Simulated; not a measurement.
# V_Cs (+1) in a 54-atom cell of Cs2CeCl6 (P-3m1), part 2 of 2

How does the lattice of Cs2CeCl6 (P-3m1) respond to V_Cs at charge +1, and which states lie at the filling edge? The model is a cell of 54 host atoms with 1 Cs taken out.

Plane-wave PAW DFT, PBEsol+U (5 eV) and PBE0; relaxation and single points of a defect supercell at fixed charge in a uniform background.

So far: The starting structure; Relaxing the atoms, PBEsol+U (5 eV); Levels and charges at this geometry.

In doubt: a part-filled 4f shell, where there is one, can sit in one of many states (steps 2, 3, 4), so energies may not be the lowest and differences between runs may mislead; derivatives with an open 4f shell can jump between states (steps 2, 3, 4), which bears on forces and vibrations; the hybrid run may have settled on a false gap or state (step 4), so the values of those runs are not to be relied on; a hybrid run on one k-point (step 4), which bears on gaps, levels and energies; where a d or f shell is part filled, a hybrid can land on a higher state (step 4), so the values of those runs are not to be relied on.

### Step 4. Levels and charges at this geometry, PBE0

Exact exchange opens the gap and lessens the self-interaction that spreads bound carriers; this run is a single point, since a relaxation would cost many times more. This run also reports how far each state near the gap is spread, and the spin density at the nuclei.

The sampling is now the zone centre alone.

Input file qp1_M2.hyb/input.yaml:

```yaml
crystal:
  checkpoint: "../qp1_M2.relax_smeared.run"
  host: checkpoint
total_charge: 1
basis:
  ecutwfc: 420
  xc_grid: 2
hamiltonian:
  xc: pbe0
  pseudopotentials: { kind: paw, paw: { folder: soft_1 } }
kpoints:
  mp_grid: { grid: [1, 1, 1] }
magnetization:
  spin_polarized: true
  initial_magnetization: 2
  spin_locking: { lock_magnetization: hard }
scf:
  occupations: { method: fermi_dirac, width: 0.01 }
  max_iter: 100
output:
  forces: true
  charged_corrections:
    epsilon: [3.27, 3.27, 3.08]
    static_epsilon: [9.02, 9.02, 7.33]
    defect_position: [0.666667, 0.666667, 0.367967]
  eigenvalues: true
  eigenstates: { localisation: true }
  populations: true
  efg: {}
  write_density: true
  write_potential: true
  volumetric_format: npy
checkpoint:
  write: "../qp1_M2.hyb.run"
  compress: false
  write_wavefunctions: false
  write_every: 100000
```

Run with:

```
$ dft run input.yaml --threads 4 --pin off --max-ram 17899MiB --backend cpu --events-out ev --progress --plain --runs-dir out
```

Wall time 24 min (4 threads of Arm Neoverse V2, shared host); peak memory 5.1 GiB; 1.5 h of CPU time.

Under PBE0 at the zone centre alone the largest force component on this structure is 0.36 eV/Å, so it isn't at rest in these settings.

Under PBE0 at the zone centre alone, the highest filled state is spin down, spread over 21 of 53 atoms, and the lowest empty one, 0.74 eV above it, is spin down, spread over 12 of 53 atoms.

The largest moments in the atoms' spheres: Cl52 0.17, Cl47 0.16, Cl10 0.10, Cl17 0.10, Cl50 0.07, Cl16 0.07 μB.

Contact couplings A = (2/3) μ0 ge μB gN μN ρs / (2S h), for each element's most abundant magnetic isotope:

```
atom  isotope  distance from the centre (Å)  contact spin density (e/Å³)  A (MHz)
Cl52     35Cl                          3.77                        0.132      4.3
Cl47     35Cl                          3.76                        0.125      4.1
Cs29    133Cs                          5.33                      -0.0657     -2.9
 Cs5    133Cs                          7.43                      -0.0617     -2.7
 Cs4    133Cs                          7.43                      -0.0612     -2.7
```

Spin density in the ac plane at fractional y = 0.667, through the centre, with atoms of Cs and Ce and Cl within 0.45 Å of it.

Values in units of 1e-2 e/Å³, 13 rows by 16 columns, each cell a mean:
```
 0.0  0.1  0.1  0.0 -0.2 -0.4 -0.1  0.0  0.0  0.0  0.0  0.0  0.0  0.0  0.0  0.0
 0.0  0.1  0.3  0.2  0.0  0.0  0.0  0.0  0.0  0.0  0.0  0.0  0.0  0.0  0.0  0.0
 0.0  0.0  0.0  0.1  0.0  0.0  0.0  0.0  0.0  0.0  0.0  0.0  0.0  0.0  0.0  0.0
 0.0  0.0  0.0  0.0  0.0  0.0  0.3  1.8  0.6  0.0  0.0  0.0  0.0  0.0  0.0  0.0
 0.0  0.0  0.0  0.0  0.0 -0.1  1.0  7.0  3.3  1.1  0.0  0.0  0.0  0.0  0.0  0.0
 0.0  0.0  0.0  0.0 -0.1 -0.5 -0.2  0.6  6.7  1.8  0.0  0.0  0.0  0.0  0.0  0.0
 0.0  0.1  0.2  0.0 -0.5 -2.3 -0.7 -0.1  0.3  0.1  0.0  0.0  0.0  0.0  0.0  0.0
 0.0  0.4  1.6  0.3 -0.1 -0.2 -0.1 -0.1  0.0  0.0  0.0  0.0  0.0  0.0  0.0  0.0
 0.0  0.0  0.9  1.1  0.0  0.0  0.0  0.0  0.0  0.0  0.0  0.0  0.0  0.0  0.0  0.0
 0.0  0.0  0.2  0.2  0.0  0.0  0.0  0.0  0.0  0.0  0.0  0.0  0.0  0.0  0.0  0.0
 0.0  0.0  0.0  0.0  0.0  0.0  0.0  0.3  0.3  0.0  0.0  0.0  0.0  0.0  0.0  0.0
 0.0  0.0  0.0  0.0  0.0  0.0  0.0  0.2  0.4  0.0  0.0  0.0  0.0  0.0  0.0  0.0
 0.0  0.0  0.0  0.0 -0.2 -0.7 -0.2  0.1  0.2  0.0  0.0  0.0  0.0  0.0  0.0  0.0
```
Columns run along a (12.9 Å), rows up along c (12.0 Å). Atoms in or near the plane, at fractional coordinates: Cs at (0.00, 0.14), Ce at (0.33, 0.00), Cl at (0.17, 0.38), Cl at (0.50, 0.12), Cs at (0.00, 0.63), Cs at (0.67, 0.87), Ce at (0.34, 0.50), Cl at (0.16, 0.88), Cl at (0.50, 0.63).

### Step 5. What came out

* charge: +1
* total moment: 2.00 μB, locked in the input
* energy gained in the first finished relaxation of this state as set up: 0.29 eV, from the randomly displaced start
* largest displacement from the ideal sites (PBEsol+U (5 eV)): 0.09 Å
* atoms nearest to the centre (PBEsol+U (5 eV)): Cl 3.69, Cl 3.70, Cl 3.70, Cl 3.76, Cl 3.76, Cl 3.77, Cl 3.80, Cl 3.80, Cl 3.80, Cl 3.80, Cl 3.80, Cl 3.81 Å
* states at the filling edge (PBEsol+U (5 eV), 2×2×2 shifted mesh): filled in part
* largest moment in an atom's sphere (PBEsol+U (5 eV), 2×2×2 shifted mesh): 0.08 μB on Cl52, 3.8 Å from the centre; 2 others come within a tenth of that
* highest filled state at the first k-point (PBE0, zone centre alone): spin down, spread over 21 of 53 atoms
* lowest empty state at the first k-point (PBE0, zone centre alone): 0.74 eV above it, spin down, spread over 12 of 53 atoms
* largest moment in an atom's sphere (PBE0, zone centre alone): 0.17 μB on Cl52, 3.8 Å from the centre; 1 other comes within a tenth of that

What this shows: At charge +1 the cell relaxes by 0.29 eV from its start (a figure that depends in part on that start) in its first finished relaxation; after the last one (PBEsol+U (5 eV)) atoms stand up to 0.09 Å from the ideal sites; at the first k-point (PBE0, zone centre alone) the highest filled state is spread over 21 of 53 atoms and the lowest empty one lies 0.74 eV above it. The energy fell by 0.293 eV from the randomly displaced start; against the sites as typed, Cl17 ends farthest off, by 0.09 Å, once the mean shift is taken out. Under PBEsol+U (5 eV) at a 2×2×2 shifted mesh, some levels at the filling edge are filled in part, under a smearing of 0.01 eV. Under PBEsol+U (5 eV) at a 2×2×2 shifted mesh, the place-levels run that reads this state adds a band-filling term of -0.10 eV, which it does where it finds carriers beyond a band edge of the host. Under PBEsol+U (5 eV) the spin or a carrier reads as spread out; as far as it is, those hyperfine couplings shrink as the cell grows and aren't those of a centre alone. Under PBE0 the spin or a carrier reads as spread out; as far as it is, those hyperfine couplings shrink as the cell grows and aren't those of a centre alone. Fixed occupations did not converge here, and a width of 0.01 eV did. Limits (PBEsol+U (5 eV) results): gap and trapping depend on the U chosen (Ce f 5.0 eV); spin–orbit coupling, which can matter with heavy atoms, is left out.

[Logs are printed without paths, hosts, clocks, repeated set-up lines and the standing remarks that a program may print on its own settings, such as how far it seeks lower states.]

[Hosts, paths, dates, database ids (printed as entryN), source tags and the programs' standing remarks are cut or masked in the printed files.]

[A defect's name tells the site on which it was built; relaxed atoms can leave that site.]

[For some hosts the program warned that the k-mesh of the response run may be too coarse for force constants and the static dielectric constant; such warnings are not shown here.]
